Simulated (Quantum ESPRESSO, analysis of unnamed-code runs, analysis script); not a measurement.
**Sc_Al in AlP (F-43m): levels and formation energies (Quantum ESPRESSO)**

At which Fermi levels does Sc_Al in AlP (F-43m) change its charge? Model: a cell of 54 host atoms with 1 Al taken out and 1 Sc put in.

Main program and level: Quantum ESPRESSO 7.5; Quantum ESPRESSO plane-wave DFT, PBEsol, GBRV 1.5 PBEsol potentials.

### Step 1. The structure

The cell holds 54 atoms: 26 Al, 27 P and 1 Sc. Its edges and angles: a = 11.598 Å, b = 11.598 Å, c = 11.598 Å, α = 60.0°, β = 60.0°, γ = 60.0°. It derives from AlP (space group F-43m). Nearest the centre at fractional (0.333, 0.667, 0.667): Sc35 at 0.00 Å, P30 at 2.37 Å, P34 at 2.37 Å, P18 at 2.37 Å, P36 at 2.37 Å, Al47 at 3.87 Å, Al51 at 3.87 Å, Al53 at 3.87 Å.

As a file:

```xyz
54
Lattice="0.0000 8.2014 8.2014 8.2014 0.0000 8.2014 8.2014 8.2014 0.0000" Properties=species:S:1:pos:R:3 pbc="T T T"
Al    0.0000    0.0000    0.0000
P     1.3669    1.3669    1.3669
Al    2.7338    2.7338    0.0000
P     4.1007    4.1007    1.3669
Al    5.4676    5.4676    0.0000
P     6.8345    6.8345    1.3669
Al    2.7338    0.0000    2.7338
P     4.1007    1.3669    4.1007
Al    5.4676    2.7338    2.7338
P     6.8345    4.1007    4.1007
Al    8.2014    5.4676    2.7338
P     9.5683    6.8345    4.1007
Al    5.4676    0.0000    5.4676
P     6.8345    1.3669    6.8345
Al    8.2014    2.7338    5.4676
P     9.5683    4.1007    6.8345
Al   10.9352    5.4676    5.4676
P    12.3020    6.8345    6.8345
Al    0.0000    2.7338    2.7338
P     1.3669    4.1007    4.1007
Al    2.7338    5.4676    2.7338
P     4.1007    6.8345    4.1007
Al    5.4676    8.2014    2.7338
P     6.8345    9.5683    4.1007
Al    2.7338    2.7338    5.4676
P     4.1007    4.1007    6.8345
Al    5.4676    5.4676    5.4676
P     6.8345    6.8345    6.8345
Al    8.2014    8.2014    5.4676
P     9.5683    9.5683    6.8345
Al    5.4676    2.7338    8.2014
P     6.8345    4.1007    9.5683
Al    8.2014    5.4676    8.2014
P     9.5683    6.8345    9.5683
Sc   10.9352    8.2014    8.2014
P    12.3020    9.5683    9.5683
Al    0.0000    5.4676    5.4676
P     1.3669    6.8345    6.8345
Al    2.7338    8.2014    5.4676
P     4.1007    9.5683    6.8345
Al    5.4676   10.9352    5.4676
P     6.8345   12.3020    6.8345
Al    2.7338    5.4676    8.2014
P     4.1007    6.8345    9.5683
Al    5.4676    8.2014    8.2014
P     6.8345    9.5683    9.5683
Al    8.2014   10.9352    8.2014
P     9.5683   12.3020    9.5683
Al    5.4676    5.4676   10.9352
P     6.8345    6.8345   12.3020
Al    8.2014    8.2014   10.9352
P     9.5683    9.5683   12.3020
Al   10.9352   10.9352   10.9352
P    12.3020   12.3020   12.3020
```

Screening for the image-charge correction: ε∞ = 8.58, ε0 = 10.80, from a response run on this crystal (DFPT, PBEsol, ph.x of Quantum ESPRESSO) at that run's own cell.

The cell's shortest repeat is 11.6 Å.

### Step 2. Quantum ESPRESSO: the charge states

Each charge needs its own total energy at its own relaxed structure. These runs start from structures relaxed at a lower cutoff in the same cell. A uniform background keeps charged cells neutral.

Method: Quantum ESPRESSO plane-wave DFT, PBEsol, GBRV 1.5 PBEsol potentials. One state in full; the table below says how the others differ.

pw.in

```
&CONTROL
  calculation = 'relax'
  prefix = 'pwscf'
  outdir = './tmp'
  pseudo_dir = './pseudo'
  tprnfor = .true.
  disk_io = 'low'
  nstep = 70
  forc_conv_thr = 0.00097
  etot_conv_thr = 0.0001
/
&SYSTEM
  ibrav = 0
  nat = 54
  ntyp = 3
  ecutwfc = 40
  ecutrho = 324
  nbnd = 117
  occupations = 'fixed'
  nspin = 2
  starting_magnetization(1) = 0.1667
  starting_magnetization(2) = 0.1
  starting_magnetization(3) = 0.0455
  tot_magnetization = 1
  tot_charge = -1
  nosym = .true.
/
&ELECTRONS
  conv_thr = 5d-08
  electron_maxstep = 100
  mixing_beta = 0.3
/
&IONS
  ion_dynamics = 'bfgs'
/
ATOMIC_SPECIES
Al    26.9815 al_pbesol_v1.uspp.F.UPF
P     30.9738 p_pbesol_v1.5.uspp.F.UPF
Sc    44.9559 sc_pbesol_v1.uspp.F.UPF
CELL_PARAMETERS angstrom
   0.0000000000    8.2013631476    8.2013631476
   8.2013631476    0.0000000000    8.2013631476
   8.2013631476    8.2013631476    0.0000000000
ATOMIC_POSITIONS crystal
Al     0.0004246655   -0.0001905507   -0.0001816782
P      0.0841501784    0.0831714942    0.0830470573
[... 14 atom lines left out ...]
Al     0.0006151626    0.6658554693    0.6656930850
P      0.0660183809    0.7569496949    0.7564532256
[... 4 atom lines left out ...]
Al     0.3333814494    0.0003744009    0.6669777778
[... 1 atom line left out ...]
Al     0.3338517350    0.3319925870    0.0021852850
[... 3 atom lines left out ...]
Al     0.3323888855    0.3341281015    0.6653922532
P      0.4230918845    0.4003859406    0.7556746624
Al     0.3334787278    0.6669811726    0.0004710010
[... 1 atom line left out ...]
Al     0.3324994281    0.6656772498    0.3344497714
P      0.4230856088    0.7562192856    0.4005496467
Sc     0.3296491330    0.6641043365    0.6642475409
P      0.4193159741    0.7529640236    0.7530463225
[... 16 atom lines left out ...]
Al     0.6667358190    0.6669870295    0.6670848816
P      0.7503106977    0.7494917184    0.7494920753
K_POINTS crystal
1
0.25 0.25 0.25 1.0
```

pp_potential.in

```
&INPUTPP
  prefix = 'pwscf'
  outdir = './tmp'
  filplot = 'potential.dat'
  plot_num = 11
/
&PLOT
  nfile = 1
  filepp(1) = 'potential.dat'
  iflag = 3
  output_format = 6
  fileout = 'potential.cube'
/
```

Launch:

```bash
> OMP_NUM_THREADS=1 mpirun -n 4 pw.x -in pw.in > pw.out
> OMP_NUM_THREADS=1 mpirun -n 4 pp.x -in pp_potential.in > pp_potential.out
```

The program printed:

```text
[shortened: banners, details of potentials and solvers, and blank lines are left out]
     Message from routine setup:
     the system is metallic, specify occupations
     bravais-lattice index     =            0
     lattice parameter (alat)  =      21.9179  a.u.
     unit-cell volume          =    7445.3432 (a.u.)^3
     number of atoms/cell      =           54
     number of atomic types    =            3
     number of electrons       =       225.00 (up: 113.00, down: 112.00)
     number of Kohn-Sham states=          117
     kinetic-energy cutoff     =      40.0000  Ry
     charge density cutoff     =     324.0000  Ry
     scf convergence threshold =      5.0E-08
     mixing beta               =       0.3000
     number of iterations used =            8  plain     mixing
     energy convergence thresh.=      1.0E-04
     force convergence thresh. =      9.7E-04
     Exchange-correlation= SLA  PW   PSX  PSC
                           (   1   4  10   8   0   0   0)
     nstep                     =           70
     crystal axes: (cart. coord. in units of alat)
               a(1) = (   0.000000   0.707107   0.707107 )
               a(2) = (   0.707107   0.000000   0.707107 )
               a(3) = (   0.707107   0.707107   0.000000 )
     PseudoPot. # 1 for Al read from file:
     al_pbesol_v1.uspp.F.UPF
     Pseudo is Ultrasoft + core correction, Zval =  3.0
[...]
PseudoPot. # 2 for P  read from file:
     p_pbesol_v1.5.uspp.F.UPF
     Pseudo is Ultrasoft + core correction, Zval =  5.0
[...]
PseudoPot. # 3 for Sc read from file:
     sc_pbesol_v1.uspp.F.UPF
[...]
estimated scf accuracy    <       0.00000002 Ry
[...]
total magnetization       =     1.00 Bohr mag/cell
     absolute magnetization    =     1.10 Bohr mag/cell
     convergence has been achieved in  16 iterations
     Forces acting on atoms (cartesian axes, Ry/au):
     atom    1 type  1   force =     0.00053131   -0.00044176   -0.00040128
[...]
Total force =     0.004228     Total SCF correction =     0.000098
[...]
number of scf cycles    =   1
     number of bfgs steps    =   0
     energy             new  =    -686.8815494552 Ry
     new trust radius        =       0.0018032347 bohr
[...]
ATOMIC_POSITIONS (crystal)
Al               0.0003803267       -0.0001721038       -0.0001658432
[...]
Self-consistent Calculation
[...]
k = 0.1768 0.1768 0.1768 ( 31782 PWs)   bands (ev):
   -43.2576 -22.0632 -22.0214 -22.0197  -6.3903  -5.8102  -5.4800  -5.4799
[...]
k = 0.1768 0.1768 0.1768 ( 31782 PWs)   bands (ev):
   -43.2024 -21.9829 -21.9805 -21.9699  -6.3766  -5.7979  -5.4698  -5.4696
[...]
highest occupied, lowest unoccupied level (ev):     6.9332    7.0516
!    total energy              =    -686.88158102 Ry
[...]
convergence has been achieved in   8 iterations
     Forces acting on atoms (cartesian axes, Ry/au):
     atom    1 type  1   force =     0.00035189   -0.00027381   -0.00022558
[...]
Total force =     0.003170     Total SCF correction =     0.000025
[...]
bfgs converged in   3 scf cycles and   2 bfgs steps
[...]
End of BFGS Geometry Optimization
     Final energy             =    -686.8815810241 Ry
[...]
ATOMIC_POSITIONS (crystal)
Al               0.0003370643       -0.0001532370       -0.0001503035
[...]
JOB DONE.
```

Wall time 7 min (4 MPI ranks of Arm Neoverse V2, shared host); peak memory 4 GiB.

The runs, on 4 MPI ranks of Arm Neoverse V2, shared host:

| charge | moment held (μB) | k-points | occupations | outcome | force calls | largest force component (eV/Å) | time |
| --- | --- | --- | --- | --- | --- | --- | --- |
| 0 | no spin | one point at (¼, ¼, ¼) | fixed | converged | 5 | 0.024 | 6 min |
| 0 | no spin | 2×2×2 shifted by half a step | fixed | converged | 1 | 0.13 | 5.2 min |
| −1 | 1 | one point at (¼, ¼, ¼) | fixed | converged | 3 | 0.025 | 7 min |
| −1 | 1 | 2×2×2 shifted by half a step | fixed | converged | 1 | 0.16 | 11 min |
| +1 | 1 | one point at (¼, ¼, ¼) | fixed | converged | 5 | 0.024 | 11 min |
| +1 | 1 | 2×2×2 shifted by half a step | fixed | converged | 1 | 0.15 | 12 min |

### Step 3. Corrections and levels

A charged cell interacts with its periodic copies and the background. The energy of a point charge, screened by the host's static dielectric constant, removes the leading part. The potential at far atoms (Gaussian weight of 0.7 Å), less the host's and less the model's, gives a shift, which enters times the charge.

The host is the defect-free supercell at the same k-points; band edges come from the unit cell, dense mesh. Chemical potentials: Al (fcc), P (black phosphorus) and Sc (hcp), in the same program.

Quantum ESPRESSO, by state, in eV:

```
charge  moment (μB)  energy over the host, electrons at the valence top  point-charge term  shift at far sites  its spread  correction
     0            0                                            -1191.73              0.000               0.101       0.007       0.000
    −1            1                                            -1189.90              0.186               0.162       0.014       0.024
    +1            1                                            -1191.66              0.186               0.021       0.019       0.207
```

Potentials at atomic sites for charge −1, some of the atoms:

```csv
atom,"distance from the model charge, at the starting site (Å)",potential less the host's (eV),point-charge model (eV)
P36,2.448,0.242,0.187
P18,2.531,0.209,0.170
Al29,3.870,0.091,0.011
Al31,3.874,0.089,0.011
Al47,3.892,0.083,0.009
Al5,3.896,0.082,0.009
P12,4.526,0.057,-0.027
P46,4.529,0.089,-0.027
P52,4.540,0.060,-0.028
P6,4.543,0.059,-0.028
Al1,5.465,0.085,-0.063
Al45,5.483,0.078,-0.063
P42,5.954,0.102,-0.052
P50,5.956,0.104,-0.052
Al41,6.683,0.105,-0.063
Al27,6.691,0.080,-0.063
P2,7.099,0.078,-0.077
P40,7.100,0.080,-0.077
```

Levels between the charges obtained, the lowest state of each, in eV from the valence top:

```csv
level,corrected,uncorrected
(+1/0),-0.275,-0.067
(0/−1),1.852,1.828
```

Limit set by the element alone; other compounds of these elements are not counted. Chemical potentials from the elements' reference states: Al 0.00 eV, P -1.14 eV, Sc 0.00 eV. Formation energies (Al-rich), with the Fermi level at the valence top and at the conduction bottom (gap 1.45 eV):

```csv
charge,at valence top (eV),at conduction bottom (eV),correction included (eV)
+1,0.10,1.55,0.21
0,-0.17,-0.17,0.00
−1,1.68,0.23,0.02
```

| Fermi level (eV) | lowest formation energy (eV) |
| --- | --- |
| 0.00 | -0.17 |
| 0.13 | -0.17 |
| 0.26 | -0.17 |
| 0.40 | -0.17 |
| 0.53 | -0.17 |
| 0.66 | -0.17 |
| 0.79 | -0.17 |
| 0.92 | -0.17 |
| 1.05 | -0.17 |
| 1.19 | -0.17 |
| 1.32 | -0.17 |
| 1.45 | -0.17 |

Limit set by the element alone; other compounds of these elements are not counted. Chemical potentials from the elements' reference states: P 0.00 eV, Al -1.14 eV, Sc 0.00 eV. Formation energy by charge state (P-rich; gap 1.45 eV):

```
charge  at valence top (eV)  at conduction bottom (eV)  correction included (eV)
    +1                -1.04                       0.41                      0.21
     0                -1.32                      -1.32                      0.00
    −1                 0.54                      -0.91                      0.02
```

```csv
Fermi level (eV),lowest formation energy (eV)
0.00,-1.32
0.13,-1.32
0.26,-1.32
0.40,-1.32
0.53,-1.32
0.66,-1.32
0.79,-1.32
0.92,-1.32
1.05,-1.32
1.19,-1.32
1.32,-1.32
1.45,-1.32
```

### Step 4. Results

| Property | Result |
| --- | --- |
| gap of the host | 1.45 eV |
| formation energy at charge 0, Fermi level at the valence top, the exchanged atoms from their elements | -0.17 eV |

In words: With Quantum ESPRESSO, Sc_Al has no stable level inside the gap between charges −1 and +1 (the lowest state changes at (+1/0) -0.27 and (0/−1) 1.85 eV), in a gap of 1.45 eV. The largest correction, 0.207 eV at charge +1, is 0.186 eV from the point charge and 0.021 eV from the shift. Of the steps between neighbouring charges, (+1/0) (-0.27 eV) and (0/−1) (1.85 eV) lie outside the gap. Where such a step puts a carrier into a host band, it costs more at these k-points than at the band edge (no band-filling term is applied), and its value means little; where the carrier stays bound, the too small gap or a large relaxation puts the step outside. At charge −1 the farther half of the atoms holds 40 % of the site moments, so the unpaired carrier is spread over the cell. At charge −1 the highest filled level, taken at these k-points, reaches the height of the host's conduction bottom or passes it, so a bound state there is at best a resonance with the band. At charge +1 the lowest empty level stands within 0.1 eV of the host's valence top or under it, so that hole isn't clearly bound. At the relaxations' single k-point the defect-free supercell missed the unit cell's energy by 0.09 eV an atom, so the energies were taken again on a 2×2×2 mesh, where forces reach 0.16 eV/Å: the structures are not quite minima there. Under Al-rich conditions the lowest formation energy of the charges run is negative for Fermi levels from 0.00 to 1.45 eV. Under P-rich conditions the lowest formation energy of the charges run is negative for Fermi levels from 0.00 to 1.45 eV. The foreign element is taken from its own standard phase; compounds that it forms with the host's elements would lower its chemical potential, for oxides and fluorides by several eV, and raise these energies as much, so the negative values may come from the reference alone. Limits: PBEsol makes the gap too small and tends to spread out bound carriers; force components of up to 0.16 eV/Å remain in a run at the final settings.

[Logs are printed without paths, hosts, clocks, repeated set-up lines and the standing remarks that a program may print on its own settings, such as how far it seeks lower states.]

[Hosts, paths, dates, database ids (printed as entryN), source tags and the programs' standing remarks are cut or masked in the printed files.]

[Where a table of states has a column of steps, it counts the stored structures, which are thinned; the runs took as many ionic steps or more.]

[For some hosts the program warned that the k-mesh of the response run may be too coarse for force constants and the static dielectric constant; such warnings are not shown here.]
